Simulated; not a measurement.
**Optical spectrum of Sn, level by level**

How far do the settings move the optical read-outs of Sn? The cell comes from an older database entry, whose edges can differ from later determinations, mostly by under a per cent.

Method: DFT, PBE, plane-wave PAW, default files, scalar-relativistic, independent-particle optical response without local fields.

The database entry behind the starting cell differs from later determinations by our own check (about 0.3 % short, nanocrystals), so it need not match the best structure at ambient conditions.

### Step 1. Starting point

It takes space group Fd-3m (No. 227, cubic). Conventional cell: a = 6.467 Å, b = 6.467 Å, c = 6.467 Å, α = 90.00°, β = 90.00°, γ = 90.00°. Sn has 4 Sn at 2.80 Å nearest.

### Step 2. Spectrum

With the density converged, the vertical transitions are summed over the zone.

input.yaml

```yaml
crystal:
  lattice:
    - [0.0, 3.2333428, 3.2333428]
    - [3.2333428, 0.0, 3.2333428]
    - [3.2333428, 3.2333428, 0.0]
  atoms:
    - { symbol: Sn, position: [0.75, 0.75, 0.75] }
    - { symbol: Sn, position: [0.5, 0.5, 0.5] }
kpoints:
  mp_grid: { grid: [8, 8, 8] }
scf:
  occupations: { method: fermi_dirac, width: 0.05 }
hamiltonian:
  xc: pbe
  pseudopotentials: { kind: paw }
output:
  optics:
    e_range: [0, 20]
    de: 0.05
    sigma: 0.1
    drude_damping: 0.03
    nscf_kmesh: { grid: [10, 10, 10] }
    bands: { spectra_wanted_up_to: 20 }
```

Launch:

```
dft run input.yaml --threads 4 --pin off --max-ram 8192MiB --backend cpu --events-out ev --progress --plain --runs-dir out
```

Numbers of over 12 decimals in the logs are rounded to 6 here.

The log of the run:

```text
[...]
Crystal: 2 atoms, lattice volume = 67.606 Å³
Basis set: ecut = 420 eV, 1363 PW (Γ)
Bands: 18, of which v1, the nominal top of the filled ones, is band 14 counted from 1 (13 counted from 0)
[...]
Space group: Fd-3m (ITA 227), of the structure as read, at distance tolerance 4.1e-5 Å
k-points: 29 of 512
[...]
preconditioner: auto → none  [insulator: Δε(μ)=0.223 eV  Ē_g=20.194 eV  σ=0.050 eV  W_gap=0.62  n_scr=14 (ndim 8)  ℏωp=23.9 eV  f_vac=0.091  D(μ)=0.17/eV (n_scr^D=0)  ε∞_Penn≈2.4]
[...]
SCF 1 converged in 9 iterations: F = -12048.351114 eV  dr2 = 2.02e-12
[...]
SCF converged after 9 iterations
Free energy (F): -12048.351114 eV
[...]
Fermi energy:    7.955274 eV
[...]
(head of the table of spectra)
# intraband_term = drude
# n_periodic_directions = 3
# eps1_interband_at_0(xx yy zz xy xz yz) = 33.259932 33.259932 33.259932 -0.000000 -0.000000 0.000000
# eps1_interband_at_0_completed(xx yy zz) = 33.326606 33.326606 33.326606
# k_sum = mesh_cells
# eps2_relative_error = 0.0022
# drude_weight_relative_error = 0.0053
# eps1_interband_at_0_relative_error = 0.0070
# f_sum_interband_n_eff(xx yy zz) = 20.393765 20.393765 20.393765
# f_sum_interband_n_eff_momentum_only(xx yy zz) = 9.734456 9.734456 9.734456
# fermi_ev = 8.036165
# fermi_mp_grid = 10 10 10
# fermi_mp_shift = 0 0 0
# occupation_method = fermi_dirac
# smearing_width_ev = 5e-2
# drude_damping_ev = 3e-2
# drude_plasma_energy_squared_ev2(xx yy zz xy xz yz) = 0.753349 0.753349 0.753349 0.000000 0.000000 0.000000
# drude_plasma_energy_ev(xx yy zz) = 0.867957 0.867957 0.867957
# f_sum_intraband_n_eff(xx yy zz) = 0.036937 0.036937 0.036937
# f_sum_n_eff(xx yy zz) = 20.430703 20.430703 20.430703 of n_electrons = 28.000000
```

It took 12 s on 4 threads of AMD EPYC 9R14 (Zen 4), shared host; peak memory 1 GiB; 46 s of CPU time.

Numbers from this step:

- main peak of the optical conductivity above 1 eV, first axis: 3.252 eV
- centre of weight of the strongest loss peak in the window: 13.09 eV
- Drude plasma energy, first axis: 0.8680 eV
- bands summed: 51
- spectra valid up to: 31.14 eV
- program's estimate of the k-sum error in Im epsilon: 0.22 %
- electrons in the f-sum: 20.43

The Im ε, any direction has structure finer than the step of the table below, so its rows give means over 0.5 eV, whole bins alone (the curve runs from 0.3 to 20 eV). Peaks (eV: height): 1.25: 26.4, 3.25: 35.6.

The Im ε, any direction by photon energy; means over each step:

photon energy (eV), Im ε, any direction and a bar:
```
      1.0       16.9 ###################
      1.5       21.3 #########################
      2.0       15.0 #################
      2.5       18.4 #####################
      3.0       26.1 ##############################
      3.5       21.3 ########################
      4.0       12.0 ##############
      4.5        9.7 ###########
      5.0        5.5 ######
      5.5        3.7 ####
      6.0        2.6 ###
      6.5        2.2 ##
      7.0        2.1 ##
      7.5        1.6 ##
      8.0        1.3 #
      8.5        1.1 #
      9.0        0.8 #
      9.5        0.7 #
     10.0        0.6 #
     10.5        0.5 #
     11.0        0.4 
     11.5        0.3 
     12.0        0.3 
     12.5        0.3 
     13.0        0.2 
     13.5        0.2 
     14.0        0.2 
     14.5        0.1 
     15.0        0.1 
     15.5        0.1 
     16.0        0.1 
     16.5        0.1 
     17.0        0.1 
     17.5        0.1 
     18.0        0.0 
     18.5        0.0 
     19.0        0.0 
     19.5        0.0
```

### Step 3. Functional LDA

The cell stays as it is, so only the potential changes with the functional.

This step: DFT, LDA, plane-wave PAW, default files, scalar-relativistic, independent-particle optical response without local fields.

input.yaml, as its differences from that of step 2:

```diff
@@ -13,3 +13,3 @@
 hamiltonian:
-  xc: pbe
+  xc: lda
   pseudopotentials: { kind: paw }
```

The log of the run:

```text
[...]
Crystal: 2 atoms, lattice volume = 67.606 Å³
Basis set: ecut = 420 eV, 1363 PW (Γ)
Bands: 18, of which v1, the nominal top of the filled ones, is band 14 counted from 1 (13 counted from 0)
[...]
k-points: 29 of 512
[...]
SCF 1 converged in 9 iterations: F = -11759.021096 eV  dr2 = 8.09e-13
[...]
SCF converged after 9 iterations
Free energy (F): -11759.021096 eV
[...]
Fermi energy:    7.548972 eV
[...]
(head of the table of spectra)
# intraband_term = drude
# n_periodic_directions = 3
[...]
# eps1_interband_at_0_completed(xx yy zz) = 37.424236 37.424236 37.424236
# k_sum = mesh_cells
# eps2_relative_error = 0.0022
# drude_weight_relative_error = 0.0065
# eps1_interband_at_0_relative_error = 0.0081
# f_sum_interband_n_eff(xx yy zz) = 20.514048 20.514048 20.514048
# f_sum_interband_n_eff_momentum_only(xx yy zz) = 9.747327 9.747327 9.747327
# fermi_ev = 7.652734
# fermi_mp_grid = 10 10 10
# fermi_mp_shift = 0 0 0
# occupation_method = fermi_dirac
# smearing_width_ev = 5e-2
# drude_damping_ev = 3e-2
[...]
# drude_plasma_energy_ev(xx yy zz) = 1.237119 1.237119 1.237119
# f_sum_intraband_n_eff(xx yy zz) = 0.075040 0.075040 0.075040
# f_sum_n_eff(xx yy zz) = 20.589088 20.589088 20.589088 of n_electrons = 28.000000
```

It took 12 s on 4 threads; peak memory 1 GiB.

Numbers from this step:

| Item | Value |
| --- | --- |
| main peak of the optical conductivity above 1 eV, first axis | 3.187 eV |
| centre of weight of the strongest loss peak in the window | 13.03 eV |
| Drude plasma energy, first axis | 1.237 eV |
| spectra valid up to | 31.08 eV |
| electrons in the f-sum | 20.59 |

The Im ε has structure finer than the step of the table below, so its rows give means over 1 eV, whole bins alone (the curve runs from 0.3 to 20 eV). Peaks (eV: height): base run 1.2: 26.4, 3.2: 35.6; functional LDA 1.1: 27.7, 3.2: 36.0.

The runs together. The Im ε by photon energy; means over each step:

| photon energy (eV) | base run | functional LDA |
| --- | --- | --- |
| 1 | 15.8 | 18.5 |
| 2 | 16.5 | 16.4 |
| 3 | 24.7 | 25.0 |
| 4 | 12.7 | 12.1 |
| 5 | 5.75 | 5.53 |
| 6 | 2.67 | 2.60 |
| 7 | 2.03 | 1.98 |
| 8 | 1.27 | 1.26 |
| 9 | 0.860 | 0.836 |
| 10 | 0.610 | 0.613 |
| 11 | 0.410 | 0.415 |
| 12 | 0.308 | 0.307 |
| 13 | 0.233 | 0.235 |
| 14 | 0.169 | 0.174 |
| 15 | 0.107 | 0.111 |
| 16 | 0.0790 | 0.0810 |
| 17 | 0.0699 | 0.0710 |
| 18 | 0.0477 | 0.0494 |
| 19 | 0.0397 | 0.0414 |

The conductivity's main peak above 1 eV goes from 3.25 to 3.19 eV, the Drude plasma energy along the first axis goes from 0.868 to 1.24 eV and the centre of weight of the strongest loss peak goes from 13.1 to 13.0 eV, at about the same cost.

### Step 4. Functional r2SCAN

r2SCAN is a meta-GGA; through the kinetic-energy density it tends to open gaps somewhat over a GGA.

This step: DFT, r2SCAN, plane-wave PAW, default files, scalar-relativistic, independent-particle optical response without local fields.

input.yaml, as its differences from that of step 3:

```diff
@@ -13,3 +13,3 @@
 hamiltonian:
-  xc: lda
+  xc: r2scan
   pseudopotentials: { kind: paw }
```

The log of the run:

```text
[...]
Crystal: 2 atoms, lattice volume = 67.606 Å³
Basis set: ecut = 500 eV, 1759 PW (Γ), exchange–correlation on 144×144×144 points (64 copies of the dense FFT grid, shifted against one another)
Bands: 18, of which v1, the nominal top of the filled ones, is band 14 counted from 1 (13 counted from 0)
[...]
k-points: 29 of 512
[...]
SCF 1 converged in 9 iterations: F = -12077.252238 eV  dr2 = 1.57e-13
[...]
SCF converged after 9 iterations
Free energy (F): -12077.252238 eV
[...]
Fermi energy:    7.923628 eV
[...]
(head of the table of spectra)
# intraband_term = drude
# n_periodic_directions = 3
[...]
# eps1_interband_at_0_completed(xx yy zz) = 24.809842 24.809842 24.809842
# k_sum = mesh_cells
# eps2_relative_error = 0.0011
# drude_weight_relative_error = 0.0079
# eps1_interband_at_0_relative_error = 0.0049
# f_sum_interband_n_eff(xx yy zz) = 21.501822 21.501822 21.501822
# f_sum_interband_n_eff_momentum_only(xx yy zz) = 9.286433 9.286433 9.286433
# fermi_ev = 7.993438
# fermi_mp_grid = 10 10 10
# fermi_mp_shift = 0 0 0
# occupation_method = fermi_dirac
# smearing_width_ev = 5e-2
# drude_damping_ev = 3e-2
[...]
# drude_plasma_energy_ev(xx yy zz) = 0.363636 0.363636 0.363636
# f_sum_intraband_n_eff(xx yy zz) = 0.006483 0.006483 0.006483
# f_sum_n_eff(xx yy zz) = 21.508305 21.508305 21.508305 of n_electrons = 28.000000
```

Wall time 26 s (4 threads); peak memory 1.3 GiB; 99 s of CPU time.

This step gave:

- main peak of the optical conductivity above 1 eV, first axis: 3.558 eV
- centre of weight of the strongest loss peak in the window: 13.55 eV
- Drude plasma energy, first axis: 0.3636 eV
- spectra valid up to: 32.71 eV
- program's estimate of the k-sum error in Im epsilon: 0.11 %
- electrons in the f-sum: 21.51

The Im ε has structure finer than the step of the table below, so its rows give means over 0.5 eV, whole bins alone (the curve runs from 0.3 to 20 eV). Peaks (eV: height): base run 1.25: 26.4, 3.25: 35.6; functional r2SCAN 1.50: 22.3, 3.55: 32.7.

The runs together. The Im ε by photon energy; means over each step:

| photon energy (eV) | base run | functional r2SCAN |
| --- | --- | --- |
| 1.0 | 16.9 | 6.42 |
| 1.5 | 21.3 | 19.0 |
| 2.0 | 15.0 | 15.3 |
| 2.5 | 18.4 | 15.6 |
| 3.0 | 26.1 | 18.6 |
| 3.5 | 21.3 | 26.9 |
| 4.0 | 12.0 | 14.3 |
| 4.5 | 9.71 | 11.4 |
| 5.0 | 5.49 | 7.39 |
| 5.5 | 3.68 | 4.64 |
| 6.0 | 2.60 | 3.21 |
| 6.5 | 2.19 | 2.35 |
| 7.0 | 2.09 | 2.13 |
| 7.5 | 1.59 | 1.92 |
| 8.0 | 1.25 | 1.48 |
| 8.5 | 1.11 | 1.18 |
| 9.0 | 0.817 | 1.07 |
| 9.5 | 0.666 | 0.796 |
| 10.0 | 0.621 | 0.643 |
| 10.5 | 0.526 | 0.598 |
| 11.0 | 0.403 | 0.521 |
| 11.5 | 0.324 | 0.408 |
| 12.0 | 0.321 | 0.328 |
| 12.5 | 0.266 | 0.312 |
| 13.0 | 0.228 | 0.280 |
| 13.5 | 0.202 | 0.236 |
| 14.0 | 0.169 | 0.203 |
| 14.5 | 0.136 | 0.163 |
| 15.0 | 0.107 | 0.152 |
| 15.5 | 0.0887 | 0.112 |
| 16.0 | 0.0781 | 0.0935 |
| 16.5 | 0.0760 | 0.0810 |
| 17.0 | 0.0714 | 0.0748 |
| 17.5 | 0.0567 | 0.0790 |
| 18.0 | 0.0472 | 0.0644 |
| 18.5 | 0.0403 | 0.0529 |
| 19.0 | 0.0396 | 0.0449 |
| 19.5 | 0.0399 | 0.0386 |

The conductivity's main peak above 1 eV goes from 3.25 to 3.56 eV, the Drude plasma energy along the first axis goes from 0.868 to 0.364 eV and the centre of weight of the strongest loss peak goes from 13.1 to 13.6 eV, at 2.1 times the base run's time.

### Step 5. Spin-orbit coupling

Spin-orbit coupling splits p, d and f bands, most on heavy atoms, and doubles the states to solve for.

This step: DFT, PBE, plane-wave PAW, default files, with spin-orbit coupling, independent-particle optical response without local fields.

input.yaml, as its differences from that of step 4:

```diff
@@ -13,4 +13,7 @@
 hamiltonian:
-  xc: r2scan
-  pseudopotentials: { kind: paw }
+  xc: pbe
+  pseudopotentials: { kind: paw_fr }
+magnetization:
+  noncollinear: true
+  spin_orbit: true
 output:
```

The log of the run:

```text
[...]
Crystal: 2 atoms, lattice volume = 67.606 Å³
Basis set: ecut = 420 eV, 1363 PW (Γ)
Bands: 36, of which v1, the nominal top of the filled ones, is band 28 counted from 1 (27 counted from 0)
[...]
k-points: 29 of 512
[...]
SCF 1 converged in 11 iterations: F = -12052.658305 eV  dr2 = 1.34e-13
[...]
SCF converged after 11 iterations
Magnetization: |M| = 0.0000 μB,  M = (+0.0000, +0.0000, +0.0000) μB
[...]
Free energy (F): -12052.658305 eV
[...]
Fermi energy:    8.001826 eV
[...]
(head of the table of spectra)
# intraband_term = drude
# n_periodic_directions = 3
[...]
# eps1_interband_at_0_completed(xx yy zz) = 26.642281 26.642281 26.642281
# k_sum = mesh_cells
# eps2_relative_error = 0.0014
# drude_weight_relative_error = 0.0030
# eps1_interband_at_0_relative_error = 0.0037
# f_sum_interband_n_eff(xx yy zz) = 19.886363 19.886363 19.886363
# f_sum_interband_n_eff_momentum_only(xx yy zz) = 9.634445 9.634445 9.634445
# fermi_ev = 8.087929
# fermi_mp_grid = 10 10 10
# fermi_mp_shift = 0 0 0
# occupation_method = fermi_dirac
# smearing_width_ev = 5e-2
# drude_damping_ev = 3e-2
[...]
# drude_plasma_energy_ev(xx yy zz) = 1.143386 1.143386 1.143386
# f_sum_intraband_n_eff(xx yy zz) = 0.064100 0.064100 0.064100
# f_sum_n_eff(xx yy zz) = 19.950463 19.950463 19.950463 of n_electrons = 28.000000
```

Wall time 100 s (4 threads); peak memory 2.3 GiB.

This step gave:

- main peak of the optical conductivity above 1 eV, first axis: 3.257 eV
- centre of weight of the strongest loss peak in the window: 13.10 eV
- Drude plasma energy, first axis: 1.143 eV
- bands summed: 100
- spectra valid up to: 29.61 eV
- program's estimate of the k-sum error in Im epsilon: 0.14 %
- electrons in the f-sum: 19.95

The Im ε has structure finer than the step of the table below, so its rows give means over 0.5 eV, whole bins alone (the curve runs from 0.3 to 20 eV). Peaks (eV: height): base run 1.25: 26.4, 3.25: 35.6; spin-orbit coupling 1.35: 21.4, 3.25: 34.9.

The runs together. The Im ε by photon energy; means over each step:

| photon energy (eV) | base run | spin-orbit coupling |
| --- | --- | --- |
| 1.0 | 16.9 | 17.7 |
| 1.5 | 21.3 | 19.9 |
| 2.0 | 15.0 | 15.5 |
| 2.5 | 18.4 | 17.6 |
| 3.0 | 26.1 | 25.7 |
| 3.5 | 21.3 | 21.4 |
| 4.0 | 12.0 | 12.4 |
| 4.5 | 9.71 | 8.72 |
| 5.0 | 5.49 | 5.76 |
| 5.5 | 3.68 | 3.80 |
| 6.0 | 2.60 | 2.67 |
| 6.5 | 2.19 | 2.25 |
| 7.0 | 2.09 | 2.08 |
| 7.5 | 1.59 | 1.60 |
| 8.0 | 1.25 | 1.26 |
| 8.5 | 1.11 | 1.12 |
| 9.0 | 0.817 | 0.845 |
| 9.5 | 0.666 | 0.679 |
| 10.0 | 0.621 | 0.626 |
| 10.5 | 0.526 | 0.533 |
| 11.0 | 0.403 | 0.406 |
| 11.5 | 0.324 | 0.327 |
| 12.0 | 0.321 | 0.328 |
| 12.5 | 0.266 | 0.274 |
| 13.0 | 0.228 | 0.228 |
| 13.5 | 0.202 | 0.206 |
| 14.0 | 0.169 | 0.172 |
| 14.5 | 0.136 | 0.140 |
| 15.0 | 0.107 | 0.110 |
| 15.5 | 0.0887 | 0.0903 |
| 16.0 | 0.0781 | 0.0805 |
| 16.5 | 0.0760 | 0.0777 |
| 17.0 | 0.0714 | 0.0734 |
| 17.5 | 0.0567 | 0.0583 |
| 18.0 | 0.0472 | 0.0489 |
| 18.5 | 0.0403 | 0.0422 |
| 19.0 | 0.0396 | 0.0404 |
| 19.5 | 0.0399 | 0.0410 |

The conductivity's main peak above 1 eV hardly moves (3.252 to 3.257 eV), the Drude plasma energy along the first axis goes from 0.868 to 1.14 eV and the centre of weight of the strongest loss peak stays at 13.1 eV, at 8.3 times the base run's time.

### Step 6. Cost and result

Times are for 4 threads of AMD EPYC 9R14 (Zen 4), shared host. The runs compared:

| no. | run | Drude plasma energy, first axis (eV) | main peak of the optical conductivity above 1 eV, first axis (eV) | centre of weight of the strongest loss peak in the window (eV) | time | memory (GiB) |
| --- | --- | --- | --- | --- | --- | --- |
| 1 | spectrum | 0.8680 | 3.252 | 13.09 | 12 s | 1.0 |
| 2 | functional LDA | 1.237 | 3.187 | 13.03 | 12 s | 1.0 |
| 3 | functional r2SCAN | 0.3636 | 3.558 | 13.55 | 26 s | 1.3 |
| 4 | spin-orbit coupling | 1.143 | 3.257 | 13.10 | 100 s | 2.3 |

### Step 7. What came out

```
main peak of the optical conductivity above 1 eV, first axis          : 3.25 eV
Drude plasma energy, first axis                                       : 0.868 eV
centre of weight of the strongest loss peak in the window, first axis : 13.1 eV
```

In words: The Drude plasma energy along the first axis moves most in “functional r2SCAN” (-58 %), “functional LDA” (+43 %) and “spin-orbit coupling” (+32 %). Along x the bare Drude plasma energy is 0.9 eV; Re ε first rises through zero at 0.17 eV, far lower, because interband transitions screen the carriers. Im ε is 8.9 there, so the loss peak at that energy is weak. Across the runs of step 6 the Drude plasma energy, first axis runs from 0.364 eV (functional r2SCAN) to 1.24 eV (functional LDA), while the wall time spans a factor of 8.3. In the base run ε includes the program's bounded estimate of what the bands above those summed add. The carriers' damping of 0.03 eV is typed, not computed; at 0.8 eV the carriers give 1 % of Im ε along the first axis; the rest comes from the sum over bands, which at low energy also holds close bands and the noise of the mesh. Spin-orbit coupling is left out of the base run although heavy atoms are present. Bands touch or overlap by little at this level, so the carriers are few and their weight hangs on smearing, mesh and functional. The Fermi-Dirac width of 0.05 eV acts as an electron temperature of 580 K in the carriers' term.

[Logs are printed without paths, hosts, clocks, repeated set-up lines and the standing remarks that a program may print on its own settings, such as how far it seeks lower states.]

[Hosts, paths, dates, database ids (printed as entryN), source tags and the programs' standing remarks are cut or masked in the printed files.]
